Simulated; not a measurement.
**Sharvin conductance of Sc (P6_3/mmc)**

Is Sc (P6_3/mmc) a good ballistic conductor?

Main program and level: unnamed code; plane-wave DFT, PBE, PAW files; ballistic transport by layer matching (Landauer), zero bias.

Report form: the programs' logs are mostly left out.

**1. The starting structure**

The structure is hexagonal, space group P6_3/mmc (No. 194). The conventional cell has a = 3.309 Å, b = 3.309 Å, c = 5.268 Å, α = 90.00°, β = 90.00°, γ = 120.00°. Nearest to Sc lie 12 Sc at 3.25 to 3.31 Å.

**2. Ground state**

A single point of the primitive cell comes first: the pressure and the density of states show where the cell and the Fermi level stand, and the states by energy give velocity sums over the whole Fermi surface.

The input, input.yaml:

```yaml
crystal:
  lattice:
    - [3.3088, 0.0, 0.0]
    - [-1.6544, 2.865504856, 0.0]
    - [0.0, 0.0, 5.268]
  atoms:
    - { symbol: Sc, position: [0.3333333333, 0.6666666667, 0.25] }
    - { symbol: Sc, position: [0.6666666667, 0.3333333333, 0.75] }
hamiltonian:
  xc: pbe
scf:
  occupations: { method: fermi_dirac, width: 0.05 }
kpoints:
  mp_grid: { grid: [14, 14, 8] }
output:
  states_by_energy: { minimum_broadening: 0.025 }
  dos: { projected: false, e_range: [-8, 6], de: 0.05 }
  forces: true
  stress: true
  write_potential: true
  write_density: true
  volumetric_format: npy
  elf: true
```

Command:

```bash
$ dft run input.yaml --threads 8 --pin off --max-ram 14336MiB --backend cpu --events-out ev --progress --plain --runs-dir out
```

Run time: 20 s. Hardware: 8 threads of Arm Neoverse V1, shared host; peak memory 0.88 GiB.

Numbers from this step:

```
free energy             : -4271.6295 eV
energy at zero smearing : -4271.6119 eV
Fermi energy            : 9.110 eV
pressure                : -0.6444 GPa
```

Cut short of the highest computed levels, where the bands run out. Density of states against energy, zero at the Fermi level; read off at these points:

energy (eV), density of states (states/eV a cell) and a bar:
```
    -5.20       0.00 
    -5.00       0.06 
    -4.80       0.14 #
    -4.60       0.19 #
    -4.40       0.23 #
    -4.20       0.28 #
    -4.00       0.31 ##
    -3.80       0.36 ##
    -3.60       0.40 ##
    -3.40       0.44 ##
    -3.20       0.49 ###
    -3.00       0.54 ###
    -2.80       0.60 ###
    -2.60       0.67 ####
    -2.40       0.76 ####
    -2.20       0.87 #####
    -2.00       1.02 #####
    -1.80       1.25 #######
    -1.60       1.87 ##########
    -1.40       1.69 #########
    -1.20       1.80 ##########
    -1.00       2.07 ###########
    -0.80       2.14 ###########
    -0.60       2.97 ################
    -0.40       2.91 ################
    -0.20       4.08 ######################
     0.00       4.75 #########################
     0.10       5.59 ##############################
     0.20       2.70 ##############
     0.40       1.93 ##########
     0.60       1.62 #########
     0.80       2.16 ############
     1.00       4.65 #########################
```

Electrostatic potential energy in the ac plane at fractional y = 0.333, with atoms of Sc within 0.2 Å of it. With pseudopotentials it is smooth inside the atoms' cores, unlike the true potential.

Ten even steps from '0' (-50 eV) to '9' (11 eV):
```
99999999998888999
99999999887777889
99999998765556788
99999987653223578
89999987520000367
89999986410000257
89999986400000157
89999986410000257
89999987631002467
99999998764445678
99999998876667789
99999999988888899
99999999999999999
99999999999999999
99999999999999999
99999999999999999
99888999999999999
88888899999999999
88777889999999999
88777889999999999
88777889999999999
88878889999999999
98888899999999999
99999999999999999
99999999999999999
99999999999999999
99999999999999999
```
Columns run along a (3.3 Å; values clipped at the 3rd and 97th percentile), rows up along c (5.3 Å). Atoms in or near the plane, at fractional coordinates: Sc at (0.67, 0.75).

ELF in the ac plane at fractional y = 0.333, with atoms of Sc within 0.2 Å of it. It is the smooth field of the valence electrons, not physical close to the nuclei.

Ten even steps from '0' (0.06) to '9' (0.75):
```
35666531000000012
24676310012332000
13564200258887410
01453101699999840
01342004898679972
00231015995126983
00231016983005994
00232005996348983
01342002799899961
02454100479999620
13665310035664200
35676420001110001
45666532100000113
44444444332223334
32222234556666554
11000113578887642
00000012468998631
00111001368998520
01222101258998410
01232100258997410
01232101258997410
00111001368998520
00000001368998531
10000012478988642
21111123567777653
33333344444444444
45555543211111223
```
Columns run along a (3.3 Å), rows up along c (5.3 Å). Atoms in or near the plane, at fractional coordinates: Sc at (0.67, 0.75).

Valence density in the ac plane at fractional y = 0.333, with atoms of Sc within 0.2 Å of it. It is the smooth field of the valence electrons, not physical close to the nuclei.

Values in e/Å³, 22 rows by 14 columns, each cell a mean:
```
0.1 0.1 0.1 0.1 0.1 0.1 0.1 0.2 0.2 0.3 0.2 0.2 0.1 0.1
0.1 0.1 0.1 0.1 0.1 0.1 0.2 0.4 0.7 0.9 0.8 0.5 0.3 0.2
0.1 0.1 0.1 0.1 0.1 0.2 0.4 1.1 2.1 2.8 2.5 1.6 0.7 0.3
0.2 0.1 0.1 0.1 0.1 0.3 0.9 2.4 4.4 5.6 5.2 3.5 1.5 0.5
0.2 0.1 0.1 0.1 0.1 0.4 1.4 3.7 6.2 7.2 6.9 5.1 2.4 0.7
0.2 0.1 0.1 0.1 0.2 0.4 1.4 3.8 6.3 7.2 6.9 5.2 2.5 0.7
0.2 0.1 0.1 0.1 0.1 0.3 1.0 2.7 4.9 6.1 5.6 3.9 1.8 0.5
0.1 0.1 0.1 0.1 0.1 0.2 0.5 1.3 2.6 3.4 3.1 1.9 0.9 0.3
0.1 0.1 0.1 0.1 0.1 0.1 0.2 0.5 0.8 1.1 1.0 0.6 0.3 0.2
0.1 0.1 0.1 0.1 0.1 0.1 0.1 0.2 0.2 0.3 0.2 0.2 0.2 0.1
0.1 0.1 0.1 0.1 0.1 0.1 0.1 0.1 0.1 0.1 0.1 0.1 0.1 0.1
0.1 0.1 0.1 0.1 0.1 0.1 0.1 0.1 0.1 0.1 0.1 0.1 0.1 0.1
0.1 0.1 0.1 0.1 0.1 0.1 0.1 0.1 0.1 0.1 0.1 0.1 0.1 0.1
0.1 0.2 0.2 0.2 0.2 0.1 0.1 0.1 0.1 0.1 0.1 0.1 0.1 0.1
0.2 0.3 0.3 0.3 0.2 0.2 0.1 0.1 0.1 0.1 0.1 0.1 0.1 0.1
0.2 0.3 0.4 0.4 0.3 0.2 0.1 0.1 0.1 0.1 0.1 0.1 0.1 0.2
0.2 0.3 0.4 0.4 0.3 0.2 0.1 0.1 0.1 0.1 0.1 0.1 0.1 0.2
0.2 0.3 0.3 0.3 0.2 0.2 0.1 0.1 0.1 0.1 0.1 0.1 0.1 0.1
0.1 0.2 0.2 0.2 0.2 0.1 0.1 0.1 0.1 0.1 0.1 0.1 0.1 0.1
0.1 0.1 0.1 0.1 0.1 0.1 0.1 0.1 0.1 0.1 0.1 0.1 0.1 0.1
0.1 0.1 0.1 0.1 0.1 0.1 0.1 0.1 0.1 0.1 0.1 0.1 0.1 0.1
0.1 0.1 0.1 0.1 0.1 0.1 0.1 0.1 0.1 0.1 0.1 0.1 0.1 0.1
```
Columns run along a (3.3 Å), rows up along c (5.3 Å). Atoms in or near the plane, at fractional coordinates: Sc at (0.67, 0.75).

The pressure of -0.64 GPa shows that this functional would shrink the cell, by an amount that the stiffness sets; the lattice is kept as given.

**3. Current along the normal of (001)**

The cell is set up so that its first two vectors span the (001) plane. A perfect crystal passes every channel, so the count of right-moving states at the Fermi level is the result. The mesh across the current, 28×28, is finer than the density's, because channels open and close sharply across the zone. Energies from -0.27 to 0.27 eV in steps of 0.036 eV cover the slope of the Fermi function at 300 K, so the program can form a conductance.

input.yaml, the sections that differ from step 2:

```yaml
crystal:
  lattice:
    - [3.3088, 0.0, 0.0]
    - [-1.6544, 2.865504856, 0.0]
    - [0.0, 0.0, 5.268]
  atoms:
    - { symbol: Sc, position: [0.6666666667, 0.3333333333, 0.25] }
    - { symbol: Sc, position: [0.3333333333, 0.6666666667, 0.75] }
output:
  transmission:
    leads: [[0, 0]]
    kmesh: [28, 28]
    e_range: [-0.27, 0.27]
    de: 0.036
# hamiltonian, scf, kpoints: as in step 2
```

Elapsed: 37 s, on 8 threads; peak memory 0.43 GiB.

Numbers from this step:

- cell area: 9.481 Å²
- ballistic conductance of the lead: 1.16e15 S/m²
- estimated errors of the lead's conductance: 0, 1.9, 0.1 % (band edges, k-mesh, distance from neutral)
- lead conductance per cell: 1.417 G₀

Per spin. Table of open channels, zone mean, lead by energy, zero at the Fermi level:

| energy (eV) | open channels, zone mean, lead |
| --- | --- |
| -0.270 | 1.06 |
| -0.234 | 1.11 |
| -0.198 | 1.20 |
| -0.162 | 1.24 |
| -0.126 | 1.31 |
| -0.090 | 1.35 |
| -0.054 | 1.36 |
| -0.018 | 1.43 |
| 0.018 | 1.46 |
| 0.054 | 1.42 |
| 0.090 | 1.35 |
| 0.126 | 1.29 |
| 0.162 | 0.941 |
| 0.198 | 0.628 |
| 0.234 | 0.628 |
| 0.270 | 0.635 |

Open channels over k1 and k2. At -0.0180 eV from the Fermi level (the log's summary may quote the solved energy on the other side of it).

Ten even steps from '0' (0.00) to '9' (2.00), each cell a mean:
```
9999999999999999999999999999
9999997999979999999999999999
9999665666656669999999939999
9999545554444445999999902999
9996454445555555559999999999
9999555555555555557999999999
9999455551111115555699999999
9999555550000000455559999999
9996444440000000034444499999
9999555550000000002555579999
9999555550000000000155556999
9999965555100000000055555999
9999995555520000000044444799
9999998855553000000055555899
9999999995544400000055555999
9999999999644444444444444999
9999999999955555555555555799
9999229999988555555555555899
9999919999999955545555455999
9999999999999999969999699999
9999999999999999999999999999
9999999999999999999999999999
```
Columns: k1 (b1) from -0.5 to 0.464; rows upwards: k2 (b2) from -0.5 to 0.464.

K parallel (0, 0); listed up to 1.5 Å⁻¹. Table of Im kz of the slowest decaying states by energy, zero at the Fermi level:

| energy (eV) | decay 1 (Å⁻¹) | decay 2 (Å⁻¹) | decay 3 (Å⁻¹) |
| --- | --- | --- | --- |
| -0.270 | 0.352 | 0.840 | 1.47 |
| -0.234 | 0.347 | 0.833 | 1.47 |
| -0.198 | 0.341 | 0.825 | 1.47 |
| -0.162 | 0.335 | 0.818 | 1.46 |
| -0.126 | 0.328 | 0.811 | 1.46 |
| -0.090 | 0.321 | 0.803 | 1.46 |
| -0.054 | 0.314 | 0.796 | 1.45 |
| -0.018 | 0.306 | 0.788 | 1.45 |
| 0.018 | 0.298 | 0.780 | 1.45 |
| 0.054 | 0.288 | 0.772 | 1.44 |
| 0.090 | 0.278 | 0.764 | 1.44 |
| 0.126 | 0.267 | 0.755 | 1.44 |
| 0.162 | 0.255 | 0.747 | 1.43 |
| 0.198 | 0.242 | 0.738 | 1.43 |
| 0.234 | 0.227 | 0.730 | 1.43 |
| 0.270 | 0.209 | 0.721 | 1.42 |

The program's largest error estimate for it is 1.9 %, from the k-mesh.

By hand: G/A = G0 N/A = 7.748×10⁻⁵ S × 1.417 / 9.481×10⁻²⁰ m² = 1.16×10¹⁵ S/m², with N the thermal mean of the channels per spin.

**4. Current along the normal of (100)**

The cell is set up so that its first two vectors span the (100) plane. A perfect crystal passes every channel, so the count of right-moving states at the Fermi level is the result.

System of this step: Sc. The structure is hexagonal, space group P6_3/mmc (No. 194). The conventional cell has a = 3.309 Å, b = 3.309 Å, c = 5.268 Å, α = 90.00°, β = 90.00°, γ = 120.00°. Sc has 12 Sc at 3.25 to 3.31 Å nearest. built on the (1 0 0) plane.

The input, input.yaml:

```yaml
crystal:
  lattice:
    - [3.3088, 0.0, 0.0]
    - [0.0, 5.268, 0.0]
    - [0.0, 0.0, 5.7310097121]
  atoms:
    - { symbol: Sc, position: [0.5, 0.75, 0.1666666667] }
    - { symbol: Sc, position: [0.0, 0.25, 0.3333333333] }
    - { symbol: Sc, position: [0.0, 0.75, 0.6666666667] }
    - { symbol: Sc, position: [0.5, 0.25, 0.8333333333] }
hamiltonian:
  xc: pbe
scf:
  occupations: { method: fermi_dirac, width: 0.05 }
kpoints:
  mp_grid: { grid: [12, 8, 7] }
output:
  transmission:
    leads: [[0, 0]]
    kmesh: [26, 16]
    e_range: [-0.27, 0.27]
    de: 0.036
```

The job ended after 4 min (8 threads; peak memory 0.85 GiB).

Numbers from this step:

```
free energy                                : -8543.2593 eV
energy at zero smearing                    : -8543.2240 eV
Fermi energy                               : 9.111 eV
cell area                                  : 17.43 Å²
ballistic conductance of the lead          : 6.25e14 S/m²
estimated errors of the lead's conductance : 0, 4.2, 0.2 % (band edges, k-mesh, distance from neutral)
lead conductance per cell                  : 1.407 G₀
```

Per spin. Open channels, zone mean, lead against energy, zero at the Fermi level:

| energy (eV) | open channels, zone mean, lead |
| --- | --- |
| -0.270 | 1.03 |
| -0.234 | 1.08 |
| -0.198 | 1.29 |
| -0.162 | 1.29 |
| -0.126 | 1.24 |
| -0.090 | 1.34 |
| -0.054 | 1.45 |
| -0.018 | 1.34 |
| 0.018 | 1.44 |
| 0.054 | 1.50 |
| 0.090 | 1.54 |
| 0.126 | 1.50 |
| 0.162 | 1.47 |
| 0.198 | 1.23 |
| 0.234 | 1.15 |
| 0.270 | 1.15 |

Open channels over k1 and k2. At -0.0180 eV from the Fermi level (the log's summary may quote the solved energy on the other side of it).

Ten even steps from '0' (0.00) to '9' (4.00):
```
00225520000000000000255220
57755552552555552552555577
57222559555555555559552227
05222225555555555555222225
00522222555555555552222250
00022222555555555552222200
00022222555555555552222200
00022222555555555552222200
00022222555555555552222200
00022222555555555552222200
00522222555555555552222250
05222225555555555555222225
57222559555555555559552227
57755552552555552552555577
00225520000000000000255220
00005500000000000000055000
```
Columns: k1 (b1) from -0.5 to 0.462; rows upwards: k2 (b2) from -0.5 to 0.438.

K parallel (0, 0); listed up to 1.5 Å⁻¹. The Im kz of the slowest decaying states by energy, zero at the Fermi level:

| energy (eV) | decay 1 (Å⁻¹) | decay 2 (Å⁻¹) | decay 3 (Å⁻¹) | decay 4 (Å⁻¹) |
| --- | --- | --- | --- | --- |
| -0.270 | 0.211 | 0.586 | 0.715 | 0.753 |
| -0.234 | 0.218 | 0.580 | 0.708 | 0.746 |
| -0.198 | 0.224 | 0.574 | 0.702 | 0.739 |
| -0.162 | 0.230 | 0.568 | 0.695 | 0.732 |
| -0.126 | 0.235 | 0.562 | 0.689 | 0.725 |
| -0.090 | 0.240 | 0.556 | 0.682 | 0.717 |
| -0.054 | 0.245 | 0.551 | 0.675 | 0.710 |
| -0.018 | 0.249 | 0.545 | 0.668 | 0.702 |
| 0.018 | 0.252 | 0.540 | 0.661 | 0.694 |
| 0.054 | 0.256 | 0.535 | 0.654 | 0.686 |
| 0.090 | 0.259 | 0.531 | 0.647 | 0.677 |
| 0.126 | 0.262 | 0.526 | 0.64 | 0.668 |
| 0.162 | 0.265 | 0.522 | 0.633 | 0.659 |
| 0.198 | 0.268 | 0.518 | 0.625 | 0.650 |
| 0.234 | 0.270 | 0.514 | 0.618 | 0.641 |
| 0.270 | 0.273 | 0.510 | 0.610 | 0.631 |

The ballistic conductance of the lead is 6.3e14 S/m², 46 % under the 1.2e15 S/m² of the last finished run.

**5. Sums over the Fermi surface**

This step: plane-wave DFT, PBE, PAW files; ballistic transport by layer matching (Landauer), zero bias; Drude sums at 300 K from the states by energy.

This step gave:

```yaml
neutral_level: 0.003176 eV from the run's Fermi level
dos_at_the_fermi_level: 4.404 states/eV a cell
dos_at_the_fermi_level_per_atom: 2.202 states/eV an atom
plasma_energies: 2.968, 2.968, 4.720 eV
r_m_s_fermi_speed: 240253 m/s
resistivity_x_relaxation_time_principal_values: 2.20e-21, 5.55e-21, 5.55e-21 Ω m s
resistivity_x_relaxation_time: 3.68e-21 Ω m s
```

Conductivity over relaxation time, 300 K, Cartesian axes of the cell (S/(m s)):

```
180038000000000000000                  1551                     0
                 1551 180038000000000000000                 -3613
                    0                 -3613 455368999999999967232
```

The density of states, thermal kernel of 300 K by energy, zero at the neutral level; read off at these points:

| energy (eV) | density of states, thermal kernel of 300 K (states/eV a cell) |
| --- | --- |
| -1.50 | 1.75 |
| -1.40 | 1.72 |
| -1.35 | 1.71 |
| -1.25 | 1.74 |
| -1.20 | 1.76 |
| -1.10 | 1.87 |
| -1.00 | 2.04 |
| -0.95 | 2.06 |
| -0.85 | 2.06 |
| -0.75 | 2.09 |
| -0.70 | 2.22 |
| -0.60 | 2.84 |
| -0.55 | 2.99 |
| -0.45 | 2.97 |
| -0.35 | 3.54 |
| -0.30 | 3.93 |
| -0.20 | 3.97 |
| -0.10 | 4.02 |
| -0.05 | 4.15 |
| 0.00 | 4.40 |
| 0.05 | 4.73 |
| 0.10 | 4.84 |
| 0.20 | 3.32 |
| 0.30 | 2.30 |
| 0.35 | 2.10 |
| 0.45 | 1.76 |
| 0.55 | 1.64 |
| 0.60 | 1.66 |
| 0.70 | 1.81 |
| 0.75 | 1.97 |
| 0.85 | 2.58 |
| 0.95 | 3.95 |
| 1.00 | 4.77 |
| 1.10 | 5.82 |
| 1.20 | 5.99 |
| 1.25 | 5.59 |
| 1.35 | 4.47 |
| 1.40 | 4.71 |
| 1.50 | 3.96 |

Table of squared plasma energy by chemical potential, zero at the neutral level:

| chemical potential (eV) | xx = yy (eV²) | zz (eV²) |
| --- | --- | --- |
| -1.50 | 20.9 | 24.7 |
| -1.35 | 18.6 | 23.7 |
| -1.20 | 16.6 | 22.0 |
| -1.05 | 14.8 | 19.4 |
| -0.95 | 14.0 | 16.9 |
| -0.80 | 11.5 | 12.4 |
| -0.65 | 7.80 | 7.43 |
| -0.50 | 4.06 | 6.06 |
| -0.35 | 4.02 | 10.8 |
| -0.20 | 6.48 | 18.0 |
| -0.05 | 8.47 | 22.3 |
| 0.00 | 8.81 | 22.3 |
| 0.05 | 9.06 | 21.0 |
| 0.20 | 8.96 | 10.9 |
| 0.35 | 9.35 | 10.0 |
| 0.50 | 9.85 | 10.6 |
| 0.65 | 10.6 | 11.2 |
| 0.80 | 11.3 | 11.9 |
| 0.95 | 12.8 | 13.1 |
| 1.05 | 14.3 | 15.2 |
| 1.20 | 13.0 | 19.1 |
| 1.35 | 8.74 | 17.0 |
| 1.50 | 5.39 | 8.23 |

The last column is rho x lambda for a spherical Fermi surface alone. Sharvin, by row:

| run | G per area (S/m²) | 0.75 / (G per area) (Ω m²) |
| --- | --- | --- |
| hkl001 | 1.16e15 | 6.48e-16 |
| hkl100 | 6.25e14 | 1.20e-15 |

(Continued in part 2 of 2.)

[Logs are printed without paths, hosts, clocks, repeated set-up lines and the standing remarks that a program may print on its own settings, such as how far it seeks lower states.]

[Hosts, paths, dates, database ids (printed as entryN), source tags and the programs' standing remarks are cut or masked in the printed files.]
